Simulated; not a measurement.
# Charge state 0 of Pb_Al in AlN (P6_3mc)

How does the lattice of AlN (P6_3mc) respond to Pb_Al at charge 0, and which states lie at the filling edge? The model is a cell of 72 host atoms with 1 Al taken out and 1 Pb put in.

Calculated with an electronic-structure code; plane-wave PAW DFT, r2SCAN; relaxation and single points of a defect supercell.

**1. The starting structure**

The cell holds 72 atoms: 35 Al, 36 N and 1 Pb. Cell: a = 9.320 Å, b = 9.320 Å, c = 9.956 Å, α = 90.0°, β = 90.0°, γ = 120.0°. It derives from AlN (space group P6_3mc). Nearest the centre at fractional (0.444, 0.556, 0.500): Pb34 at 0.00 Å, N11 at 1.89 Å, N43 at 1.89 Å, N35 at 1.89 Å, N40 at 1.90 Å, Al9 at 3.07 Å, Al13 at 3.07 Å, Al41 at 3.07 Å.

Coordinates:

```xyz
72
Lattice="9.3196 0.0000 0.0000 -4.6598 8.0710 0.0000 0.0000 0.0000 9.9565" Properties=species:S:1:pos:R:3 pbc="T T T"
Al    1.5533    0.8968    2.4852
Al    0.0000    1.7936    4.9743
N     1.5533    0.8968    4.3848
N     0.0000    1.7936    1.8957
Al    1.5533    0.8968    7.4634
Al    0.0000    1.7936    9.9525
N     1.5533    0.8968    9.3631
N     0.0000    1.7936    6.8739
Al    0.0000    3.5871    2.4852
Al   -1.5533    4.4839    4.9743
N     0.0000    3.5871    4.3848
N    -1.5533    4.4839    1.8957
Al    0.0000    3.5871    7.4634
Al   -1.5533    4.4839    9.9525
N     0.0000    3.5871    9.3631
N    -1.5533    4.4839    6.8739
Al   -1.5533    6.2774    2.4852
Al   -3.1065    7.1742    4.9743
N    -1.5533    6.2774    4.3848
N    -3.1065    7.1742    1.8957
Al   -1.5533    6.2774    7.4634
Al   -3.1065    7.1742    9.9525
N    -1.5533    6.2774    9.3631
N    -3.1065    7.1742    6.8739
Al    4.6598    0.8968    2.4852
Al    3.1065    1.7936    4.9743
N     4.6598    0.8968    4.3848
N     3.1065    1.7936    1.8957
Al    4.6598    0.8968    7.4634
Al    3.1065    1.7936    9.9525
N     4.6598    0.8968    9.3631
N     3.1065    1.7936    6.8739
Al    3.1065    3.5871    2.4852
Pb    1.5533    4.4839    4.9743
N     3.1065    3.5871    4.3848
N     1.5533    4.4839    1.8957
Al    3.1065    3.5871    7.4634
Al    1.5533    4.4839    9.9525
N     3.1065    3.5871    9.3631
N     1.5533    4.4839    6.8739
Al    1.5533    6.2774    2.4852
Al    0.0000    7.1742    4.9743
N     1.5533    6.2774    4.3848
N     0.0000    7.1742    1.8957
Al    1.5533    6.2774    7.4634
Al    0.0000    7.1742    9.9525
N     1.5533    6.2774    9.3631
N     0.0000    7.1742    6.8739
Al    7.7663    0.8968    2.4852
Al    6.2130    1.7936    4.9743
N     7.7663    0.8968    4.3848
N     6.2130    1.7936    1.8957
Al    7.7663    0.8968    7.4634
Al    6.2130    1.7936    9.9525
N     7.7663    0.8968    9.3631
N     6.2130    1.7936    6.8739
Al    6.2130    3.5871    2.4852
Al    4.6598    4.4839    4.9743
N     6.2130    3.5871    4.3848
N     4.6598    4.4839    1.8957
Al    6.2130    3.5871    7.4634
Al    4.6598    4.4839    9.9525
N     6.2130    3.5871    9.3631
N     4.6598    4.4839    6.8739
Al    4.6598    6.2774    2.4852
Al    3.1065    7.1742    4.9743
N     4.6598    6.2774    4.3848
N     3.1065    7.1742    1.8957
Al    4.6598    6.2774    7.4634
Al    3.1065    7.1742    9.9525
N     4.6598    6.2774    9.3631
N     3.1065    7.1742    6.8739
```

Screening for the image-charge correction: ε∞ = (4.49, 4.49, 4.72), ε0 = (8.15, 8.15, 9.65), computed on the host (DFPT, PBEsol, on the r2SCAN cell), and a cell off the functional's own equilibrium shifts the ionic part.

The cell's shortest repeat is 9.3 Å.

Spin is on, and the cell's moment is fixed at 1 μB.

**2. Relaxing the atoms, r2SCAN**

Random displacements of about 0.05 Å break the site symmetry at the start, so that the relaxation can reach a distorted minimum if there is one. Forces are taken at one point at (¼, ¼, ¼). The electron count is odd, so at least one spin is unpaired; this run locks the moment at 1 μB.

q0_M1.relax/input.yaml

```yaml
crystal:
  lattice:
    - [3.10652185, 3.0e-08, 0.0]
    - [-1.55326095, 2.69032682, 0.0]
    - [0.0, 0.0, 4.97823886]
  atoms:
    - { symbol: Al, position: [0.66666667, 0.33333333, 0.49920333] }
    - { symbol: Al, position: [0.33333333, 0.66666667, 0.99920333] }
    - { symbol: "N", position: [0.66666667, 0.33333333, 0.88079667] }
    - { symbol: "N", position: [0.33333333, 0.66666667, 0.38079667] }
  supercell: [3, 3, 2]
  defects: [{ substitution: { at: 33, symbol: Pb } }]
basis:
  ecutwfc: 500
  xc_grid: 2
hamiltonian:
  xc: r2scan
  pseudopotentials: { kind: paw, paw: { folder: soft_1 } }
kpoints:
  mp_grid: { grid: [1, 1, 1], shift: [0.25, 0.25, 0.25] }
magnetization:
  spin_polarized: true
  initial_magnetization: 1
  spin_locking: { lock_magnetization: hard }
scf:
  occupations: { method: fixed }
  max_iter: 60
output:
  forces: true
  charged_corrections: { epsilon: [4.49, 4.49, 4.72], static_epsilon: [8.15, 8.15, 9.65] }
relax:
  f_tol: 0.02
  max_steps: 80
  random_displacement: { amplitude: 0.05, seed: 37 }
checkpoint:
  write: "../q0_M1.relax.run"
  compress: false
  write_wavefunctions: true
  write_every: 100000
```

The run is started by

```
$ dft run input.yaml --threads 4 --pin off --max-ram 7536MiB --backend cpu --events-out ev --progress --plain --runs-dir out
```

Numbers of over 12 decimals in the logs are rounded to 6 here.

The program printed:

```text
[... repeated set-up lines and file paths are left out, and long positions are rounded to six places ...]
Warning: This run holds its total moment fixed (magnetization.spin_locking.lock_magnetization: hard) and mixes its density by anderson or broyden (scf.mixing.algorithm, typed or taken by auto). [...]
Engine: dft, aarch64-unknown-linux-gnu
Pseudopotentials: kind: paw
Pseudopotential: Al, paw, valence charge 3, recommended cutoff 500 eV (meta_gga), soft_1/Al.paw
Pseudopotential: N, paw, valence charge 5, recommended cutoff 500 eV (meta_gga), soft_1/N.paw
Pseudopotential: Pb, paw, valence charge 14, recommended cutoff 500 eV (meta_gga), soft_1/Pb.paw
Functional definition: r2SCAN
  parameter k0 = 0.174
  parameter k1 = 0.065
  parameter a1 = 4.9479
  exchange = r2scan_x(k0 = k0, k1 = k1, a1 = a1)
  correlation = r2scan_c
Crystal: 72 atoms, lattice volume = 748.907 Å³
Basis set: ecut = 500 eV, 18913 PW (Γ), exchange–correlation on 144×144×150 points (8 copies of the dense FFT grid, shifted against one another)
Bands: 222, of which v1, the nominal top of the filled ones, is band 150 counted from 1 (149 counted from 0)
Symmetry: 1 space group operations
k-points: 1
Non-local potential: Al, projectors of the file, l = 0: 2, l = 1: 2, l = 2: 1
Non-local potential: N, projectors of the file, l = 0: 2, l = 1: 2, l = 2: 1
Non-local potential: Pb, projectors of the file, l = 0: 2, l = 1: 2, l = 2: 2, l = 3: 1
PAW form: soft (Blöchl's): semilocal exchange-correlation on the pseudo side does not see the compensation charge
PAW frozen core: Al, regenerated for the run's functional (the file was generated under x = pbe(κ = 0.804, μ = 0.219515), c = pbe(β = 0.066725))
PAW frozen core: N, regenerated for the run's functional (the file was generated under x = pbe(κ = 0.804, μ = 0.219515), c = pbe(β = 0.066725))
PAW frozen core: Pb, regenerated for the run's functional (the file was generated under x = pbe(κ = 0.804, μ = 0.219515), c = pbe(β = 0.066725))
PAW one-centre angular grid: Al, 302 points (default); XC on 160 Gauss nodes
PAW one-centre angular grid: N, 302 points (default); XC on 160 Gauss nodes
PAW one-centre angular grid: Pb, 590 points (default); XC on 160 Gauss nodes
Initial density: superposition of atomic densities (chi_scale 0.1, normalization cell, long waves kept (reshape's long-wave potential 0.04 eV rms))
Starting moments: Σ|m| = 1 μB on 72 of 72 sites
Initial wavefunctions: pseudopotential atomic-orbital guess
Functional: x = r2scan, c = r2scan; τ floored in thin density (d = 2e-4 eV/Å³)
SCF iter   1: F=—  HF=-44832.248449 eV  |F-HF|=—  |Δ(HF+E_count)|=         —  Δρ=6.82e-2 (↑6.82e-2 ↓6.82e-2)  dr2=1.70e2  dr2_τ=4.99e0  dr2_m=2.08e-2  M=1.000 μB ∫|m|=1.015 μB  β_m=1.20  ethr=3.10e-3  ⟨swp⟩=5.0  Hψ=1754  notcnv=0  defer=134
preconditioner: auto → Resta (q_TF=auto, 2.341 Å⁻¹)  ε∞=3.3  [insulator: Δε(μ)=0.663 eV  Ē_g=15.561 eV  n_scr=162 (ndim 8)  ℏωp=23.5 eV  f_vac=0.000  ε∞_Penn≈3.3]
spin=Collinear: Resta preconditioning applied to the charge; magnetization (m = ρ↑ − ρ↓) channel mixes plain (no charge-response kernel on spin).
SCF iter   2: F=—  HF=-44798.063897 eV  |F-HF|=—  |Δ(HF+E_count)|=    3.42e1  Δρ=3.53e-2 (↑3.53e-2 ↓3.51e-2)  dr2=4.55e1  dr2_τ=3.84e-1  dr2_m=4.49e-3  M=1.000 μB ∫|m|=1.107 μB  β_m=1.20  ethr=3.10e-3  ⟨swp⟩=4.0  Hψ=790  notcnv=0  defer=139  κ⁻¹=1.0e0(r=1)
SCF iter   3: F=—  HF=-44793.575081 eV  |F-HF|=—  |Δ(HF+E_count)|=    4.49e0  Δρ=1.77e-2 (↑1.77e-2 ↓1.75e-2)  dr2=5.70e0  dr2_τ=5.99e-2  dr2_m=1.37e-3  M=1.000 μB ∫|m|=1.156 μB  β_m=1.20  ethr=3.10e-3  ⟨swp⟩=4.0  Hψ=1047  notcnv=0  defer=139  κ⁻¹=5.9e-2(r=2)
SCF iter   4: F=—  HF=-44794.108241 eV  |F-HF|=—  |Δ(HF+E_count)|=   5.33e-1  Δρ=1.13e-2 (↑1.13e-2 ↓1.13e-2)  dr2=2.05e0  dr2_τ=2.80e-2  dr2_m=1.43e-4  M=1.000 μB ∫|m|=1.229 μB  β_m=1.20  ethr=1.91e-3  ⟨swp⟩=2.0  Hψ=430  notcnv=0  defer=137  κ⁻¹=6.4e-3(r=3)
SCF iter   5: F=—  HF=-44794.416702 eV  |F-HF|=—  |Δ(HF+E_count)|=   3.08e-1  Δρ=4.10e-3 (↑3.13e-3 ↓4.10e-3)  dr2=3.36e-1  dr2_τ=8.26e-3  dr2_m=1.92e-3  M=1.000 μB ∫|m|=1.169 μB  β_m=1.20  ethr=6.85e-4  ⟨swp⟩=2.0  Hψ=579  notcnv=0  defer=139  κ⁻¹=4.5e-5(r=4)
SCF iter   6: F=—  HF=-44794.336173 eV  |F-HF|=—  |Δ(HF+E_count)|=   8.05e-2  Δρ=1.20e-3 (↑1.20e-3 ↓1.14e-3)  dr2=3.22e-2  dr2_τ=4.53e-4  dr2_m=1.07e-4  M=1.000 μB ∫|m|=1.123 μB  β_m=1.20  ethr=1.12e-4  ⟨swp⟩=3.0  Hψ=722  notcnv=0  defer=141  κ⁻¹=4.4e-5(r=5)
SCF iter   7: F=—  HF=-44794.336186 eV  |F-HF|=—  |Δ(HF+E_count)|=   1.31e-5  Δρ=9.13e-4 (↑7.42e-4 ↓9.13e-4)  dr2=1.47e-2  dr2_τ=2.95e-4  dr2_m=1.23e-4  M=1.000 μB ∫|m|=1.134 μB  β_m=1.20  ethr=1.08e-5  ⟨swp⟩=2.5  Hψ=577  notcnv=0  defer=141  κ⁻¹=1.8e-5(r=6)
SCF iter   8: F=—  HF=-44794.333869 eV  |F-HF|=—  |Δ(HF+E_count)|=   2.32e-3  Δρ=1.56e-4 (↑1.40e-4 ↓1.56e-4)  dr2=5.55e-4  dr2_τ=1.08e-5  dr2_m=1.47e-5  M=1.000 μB ∫|m|=1.129 μB  β_m=1.20  ethr=4.92e-6  ⟨swp⟩=2.5  Hψ=578  notcnv=0  defer=141  κ⁻¹=3.6e-6(r=7)
SCF iter   9: F=—  HF=-44794.334002 eV  |F-HF|=—  |Δ(HF+E_count)|=   1.33e-4  Δρ=2.81e-4 (↑2.42e-4 ↓2.81e-4)  dr2=1.84e-3  dr2_τ=4.25e-5  dr2_m=5.14e-6  M=1.000 μB ∫|m|=1.135 μB  β_m=1.20  ethr=1.86e-7  ⟨swp⟩=3.0  Hψ=961  notcnv=0  defer=141  κ⁻¹=1.1e-6(r=8)
SCF iter  10: F=—  HF=-44794.333552 eV  |F-HF|=—  |Δ(HF+E_count)|=   4.50e-4  Δρ=1.27e-4 (↑9.20e-5 ↓1.27e-4)  dr2=3.20e-4  dr2_τ=8.04e-6  dr2_m=3.10e-6  M=1.000 μB ∫|m|=1.134 μB  β_m=1.20  ethr=1.86e-7  ⟨swp⟩=2.0  Hψ=606  notcnv=0  defer=141  κ⁻¹=5.5e-7(r=8)
SCF iter  11: F=—  HF=-44794.333455 eV  |F-HF|=—  |Δ(HF+E_count)|=   9.68e-5  Δρ=1.95e-5 (↑1.57e-5 ↓1.95e-5)  dr2=5.99e-6  dr2_τ=1.95e-7  dr2_m=1.46e-7  M=1.000 μB ∫|m|=1.133 μB  β_m=1.20  ethr=3.34e-9  ⟨swp⟩=3.5  Hψ=1988  notcnv=0  κ⁻¹=1.1e-6(r=8)
SCF iter  12: F=-44794.333455 eV  HF=-44794.333455 eV  |F-HF|=4.31e-8  |Δ(HF+E_count)|=   3.34e-7  Δρ=8.97e-6 (↑8.54e-6 ↓8.97e-6)  dr2=9.34e-7  dr2_τ=3.17e-8  dr2_m=1.29e-8  M=1.000 μB ∫|m|=1.132 μB  ethr=2.00e-9  ⟨swp⟩=4.5  Hψ=1261  notcnv=0
SCF 1 converged in 12 iterations: F = -44794.333455 eV  dr2 = 9.34e-7
  greatest PAW one-centre occupation: 0.982 electrons in one spin orbital (limit 2), on the Pb atom at site 33 (counted from 0), in its partial waves of l = 2
relax step   1: F+E_penalty+E_count = -44794.33345480 eV  Δ(F+E_penalty+E_count) = +0.000e0 eV  max|allowed force component| = 9.198e0 eV/Å  Δτ_max = 0.0000 Å  (12 SCF iters, dr2 threshold 1.00e-5 eV, accepted)
[... the SCF cycles and remarks between the steps are left out from here to the last step ...]
relax step   2: F+E_penalty+E_count = -44800.03490888 eV  Δ(F+E_penalty+E_count) = -5.701e0 eV  max|allowed force component| = 2.868e0 eV/Å  Δτ_max = 0.1965 Å  (8 SCF iters, dr2 threshold 1.00e-4 eV, accepted)
relax step   3: F+E_penalty+E_count = -44801.53084812 eV  Δ(F+E_penalty+E_count) = -1.496e0 eV  max|allowed force component| = 3.458e-1 eV/Å  Δτ_max = 0.2000 Å  (7 SCF iters, dr2 threshold 1.00e-4 eV, accepted)
relax step   4: F+E_penalty+E_count = -44801.58444376 eV  Δ(F+E_penalty+E_count) = -5.360e-2 eV  max|allowed force component| = 8.237e-2 eV/Å  Δτ_max = 0.0287 Å  (7 SCF iters, dr2 threshold 7.47e-6 eV, accepted)
relax step   5: F+E_penalty+E_count = -44801.58602704 eV  Δ(F+E_penalty+E_count) = -1.583e-3 eV  max|allowed force component| = 6.644e-2 eV/Å  Δτ_max = 0.0173 Å  (8 SCF iters, dr2 threshold 4.24e-7 eV, accepted)
relax step   6: F+E_penalty+E_count = -44801.58628386 eV  Δ(F+E_penalty+E_count) = -2.568e-4 eV  max|allowed force component| = 4.518e-2 eV/Å  Δτ_max = 0.0081 Å  (8 SCF iters, accepted)
relax step   7: F+E_penalty+E_count = -44801.58697877 eV  Δ(F+E_penalty+E_count) = -6.949e-4 eV  max|allowed force component| = 3.966e-3 eV/Å  Δτ_max = 0.0037 Å  (6 SCF iters, dr2 threshold 9.44e-7 eV, accepted)
iter 1 solved again at ethr=3.20e-11 eV; its pass at ethr=3.10e-3 eV (dr2=9.56e-8 eV) is discarded
SCF iter   1: F=—  HF=-44801.586979 eV  |F-HF|=—  |Δ(HF+E_count)|=         —  Δρ=2.52e-6 (↑2.52e-6 ↓2.30e-6)  dr2=9.56e-8  dr2_τ=1.99e-9  dr2_m=2.51e-9  M=1.000 μB ∫|m|=1.275 μB  β_m=1.20  ethr=3.20e-11  ⟨swp⟩=1.0  Hψ=1022  notcnv=0  defer=128
SCF iter   2: F=-44801.586979 eV  HF=-44801.586979 eV  |F-HF|=4.05e-8  |Δ(HF+E_count)|=   3.16e-8  Δρ=1.67e-6 (↑1.67e-6 ↓1.62e-6)  dr2=4.16e-8  dr2_τ=6.85e-10  dr2_m=2.17e-10  M=1.000 μB ∫|m|=1.275 μB  ethr=3.20e-11  ⟨swp⟩=2.0  Hψ=1284  notcnv=0
SCF 8 converged in 2 iterations: F = -44801.586979 eV  dr2 = 4.16e-8
relax step   8: F+E_penalty+E_count = -44801.58697879 eV  Δ(F+E_penalty+E_count) = -2.184e-8 eV  max|allowed force component| = 3.952e-3 eV/Å  Δτ_max = 0.0000 Å  (2 SCF iters, accepted)
NSCF: frozen V_eff on 1 k-points
the band table was solved once a step of the walk had ended and its energy, with any forces and stress, was formed, with the checks that follow a solve (2451 applications of the Hamiltonian). They found nothing against the state; [...]
iter 1 solved again at ethr=1.39e-11 eV; its pass at ethr=3.10e-3 eV (dr2=4.17e-8 eV) is discarded
SCF iter   1: F=—  HF=-44801.586979 eV  |F-HF|=—  |Δ(HF+E_count)|=         —  Δρ=1.67e-6 (↑1.67e-6 ↓1.62e-6)  dr2=4.16e-8  dr2_τ=6.85e-10  dr2_m=2.18e-10  M=1.000 μB ∫|m|=1.275 μB  β_m=1.20  ethr=1.39e-11  ⟨swp⟩=1.0  Hψ=1238  notcnv=0
SCF iter   2: F=-44801.586979 eV  HF=-44801.586979 eV  |F-HF|=2.68e-8  |Δ(HF+E_count)|=   1.95e-8  Δρ=1.22e-6 (↑1.22e-6 ↓1.21e-6)  dr2=2.21e-8  dr2_τ=3.48e-10  dr2_m=1.15e-11  M=1.000 μB ∫|m|=1.275 μB  ethr=1.39e-11  ⟨swp⟩=3.0  Hψ=861  notcnv=0
SCF 9 converged in 2 iterations: F = -44801.586979 eV  dr2 = 2.21e-8
NSCF: frozen V_eff on 1 k-points
the band table was solved once a step of the walk had ended and its energy, with any forces and stress, was formed, with the checks that follow a solve (1619 applications of the Hamiltonian). They found nothing against the state; [...]
SCF converged after 2 iterations
Stability not checked: this state was not tested for a lower state beside it, because the mixer in use, unlike msr1, does not test its closes by its own steps (another_mixer; see scf.mixing.algorithm and scf.lower_state_search)
Magnetization: 1.0000 μB (150.0000 up, 149.0000 down)
Absolute magnetization: 1.2188 μB (∫|ρ↑−ρ↓|, with the PAW one-centre terms)
Spin contamination: 0.0060 ħ² per cell (⟨S²⟩ above its minimum at these occupations)
Per-site moments (μB) at R_I (Å): [(9.764172985000145e-5, 0.773932), (-0.000579471, 0.762700), (-0.000457454, 0.778671), [... 69 left out ...]
Free energy (F): -44801.586979 eV
Harris-Foulkes:  -44801.586979 eV  (|F-HF|=2.68e-8)
Internal energy: -44801.586979 eV  (E = F + TS)
E sigma→0 (E₀):  -44801.586979 eV
Fermi energy:    10.030682 (↑ 10.030682, ↓ 7.180888) eV
--- Per-component energies (eV) ---
  E_band       = 423.118400
  E_kinetic    = 5969.150059
  E_local      = -8805.516659  (includes V_loc(G=0)·N_el)
  E_nonlocal   = 1874.683741
  E_hartree    = 3344.009620
  E_xc         = -3629.965288
  E_vxc        = -4370.381643  (∫ρ·V_xc dr)
  E_paw        = -31731.332470  (= ΣΔE_a)
  E_vpaw       = -1168.734313  (= ΣTr[D̂ρ^β])
  E_aug_tail   = 0.000347  (compensation charges beyond the density's cutoff)
  E_vtau       = 235.897942  (kinetic-family band-sum trace: ∫τ·v_τ [+ j·A + Jᵃ·Aᵃ] dr)
  E_ewald      = -11820.413513
  E_core_change = -2.202814  (= ΣΔE_core)
  E_smearing   = -0.000000  (= −TS)
  E_closure    = -0.000000  (closes the sum)
  Σ components = -44801.586979   (vs F -44801.586979, Δ=0.00e0)
--- Forces (eV/Å), atoms counted from 1 ---
  atom   1  Al     0.00092052    -0.00053678     0.00024749
  atom   2  Al     0.00068071    -0.00057955     0.00031369
  [... 6 atoms left out ...]
  atom   9  Al    -0.00005837    -0.00094151    -0.00187412
  [... 1 atom left out ...]
  atom  11  N      0.00134590    -0.00146165    -0.00022945
  [... 1 atom left out ...]
  atom  13  Al     0.00029764     0.00037877     0.00040350
  [... 20 atoms left out ...]
  atom  34  Pb     0.00307172    -0.00152154    -0.00005069
  atom  35  N      0.00125921    -0.00046427     0.00141263
  [... 1 atom left out ...]
  atom  37  Al    -0.00133360     0.00056727    -0.00246613
  [... 2 atoms left out ...]
  atom  40  N      0.00043342     0.00040710    -0.00084358
  atom  41  Al     0.00084184     0.00070120    -0.00201526
  [... 1 atom left out ...]
  atom  43  N      0.00187373    -0.00093614     0.00054643
  [... 1 atom left out ...]
  atom  45  Al     0.00021788    -0.00072173    -0.00019748
  [... 27 atoms left out ...]
  max |Σ_I F_I| component: 3.83e-3 eV/Å
--- Band table (eV) ---
  k-point 0 ↑: bands = ["-8.9060", "-8.8838", "-8.7657", "-8.4911", [... 214 left out ...] "18.2638", "18.3596", "18.4050", "18.5712"]
  k-point 0 ↓: bands = ["-8.7764", "-8.7508", "-8.6317", "-8.4483", [... 214 left out ...] "18.2821", "18.3702", "18.4293", "18.6338"]
--- Relaxed structure (8 steps of the walk, 8 accepted, 0 SCFs on fresh bases) ---
  F+E_penalty+E_count = -44801.58697879 eV   max|allowed force component| = 3.952e-3 eV/Å
  atoms:
    - { symbol: Al, position: [0.222526, 0.111215, 0.249416] }
    - { symbol: Al, position: [0.106985, 0.218720, 0.499348] }
    [... 6 atoms left out ...]
    - { symbol: Al, position: [0.217754, 0.442465, 0.240688] }
    [... 1 atom left out ...]
    - { symbol: N, position: [0.189094, 0.427940, 0.426692] }
    [... 1 atom left out ...]
    - { symbol: Al, position: [0.217183, 0.442209, 0.759950] }
    [... 20 atoms left out ...]
    - { symbol: Pb, position: [0.444050, 0.557210, 0.504914] }
    - { symbol: N, position: [0.571172, 0.430006, 0.427374] }
    [... 1 atom left out ...]
    - { symbol: Al, position: [0.558832, 0.442309, 0.759886] }
    [... 2 atoms left out ...]
    - { symbol: N, position: [0.445116, 0.555987, 0.734360] }
    - { symbol: Al, position: [0.558736, 0.783445, 0.240662] }
    [... 1 atom left out ...]
    - { symbol: N, position: [0.573295, 0.812161, 0.426639] }
    [... 1 atom left out ...]
    - { symbol: Al, position: [0.558941, 0.783964, 0.759954] }
    [... 27 atoms left out ...]
```

Elapsed: 4.1 min, on 4 threads of Arm Neoverse V1, shared host; peak memory 2.7 GiB.

Relaxation path:

| step | energy less that of the first step (eV) | largest force component (eV/Å) |
| --- | --- | --- |
| 1 | 0.0000 | 9.1983 |
| 2 | -5.7015 | 2.8684 |
| 3 | -7.1974 | 0.3458 |
| 4 | -7.2510 | 0.0824 |
| 5 | -7.2526 | 0.0664 |
| 6 | -7.2528 | 0.0452 |
| 7 | -7.2535 | 0.0040 |
| 8 | -7.2535 | 0.0040 |

The atoms that moved most (Å, from the sites as typed, ahead of the random displacement, the mean shift of all atoms taken out):

| atom | dx | dy | dz | length |
| --- | --- | --- | --- | --- |
| N40 | 0.003 | -0.002 | 0.437 | 0.437 |
| N43 | 0.004 | 0.272 | -0.138 | 0.305 |
| N11 | -0.233 | -0.139 | -0.137 | 0.304 |
| N35 | 0.211 | -0.122 | -0.131 | 0.277 |
| Al13 | -0.038 | -0.023 | 0.102 | 0.112 |
| Al45 | 0.001 | 0.045 | 0.102 | 0.111 |
| Al37 | 0.039 | -0.023 | 0.102 | 0.111 |
| Al41 | 0.002 | 0.040 | -0.090 | 0.099 |

The largest force component ends at 0.0040 eV/Å, within the tolerance of 0.02 eV/Å. The energy fell by 7.25 eV, counted from the randomly displaced start.

Neighbours of Pb34 at the end:

| atom | distance (Å) |
| --- | --- |
| N35 | 2.193 |
| N11 | 2.200 |
| N43 | 2.200 |
| N40 | 2.285 |
| Al45 | 3.130 |
| Al13 | 3.131 |
| N36 | 3.131 |
| Al42 | 3.134 |
| Al10 | 3.135 |
| Al37 | 3.143 |
| Al66 | 3.148 |
| Al2 | 3.148 |
| Al58 | 3.155 |
| Al26 | 3.155 |

[end of part 1 of 2]

[Logs are printed without paths, hosts, clocks, repeated set-up lines and the standing remarks that a program may print on its own settings, such as how far it seeks lower states.]

[Hosts, paths, dates, database ids (printed as entryN), source tags and the programs' standing remarks are cut or masked in the printed files.]

[A defect's name tells the site on which it was built; relaxed atoms can leave that site.]

[For some hosts the program warned that the k-mesh of the response run may be too coarse for force constants and the static dielectric constant; such warnings are not shown here.]
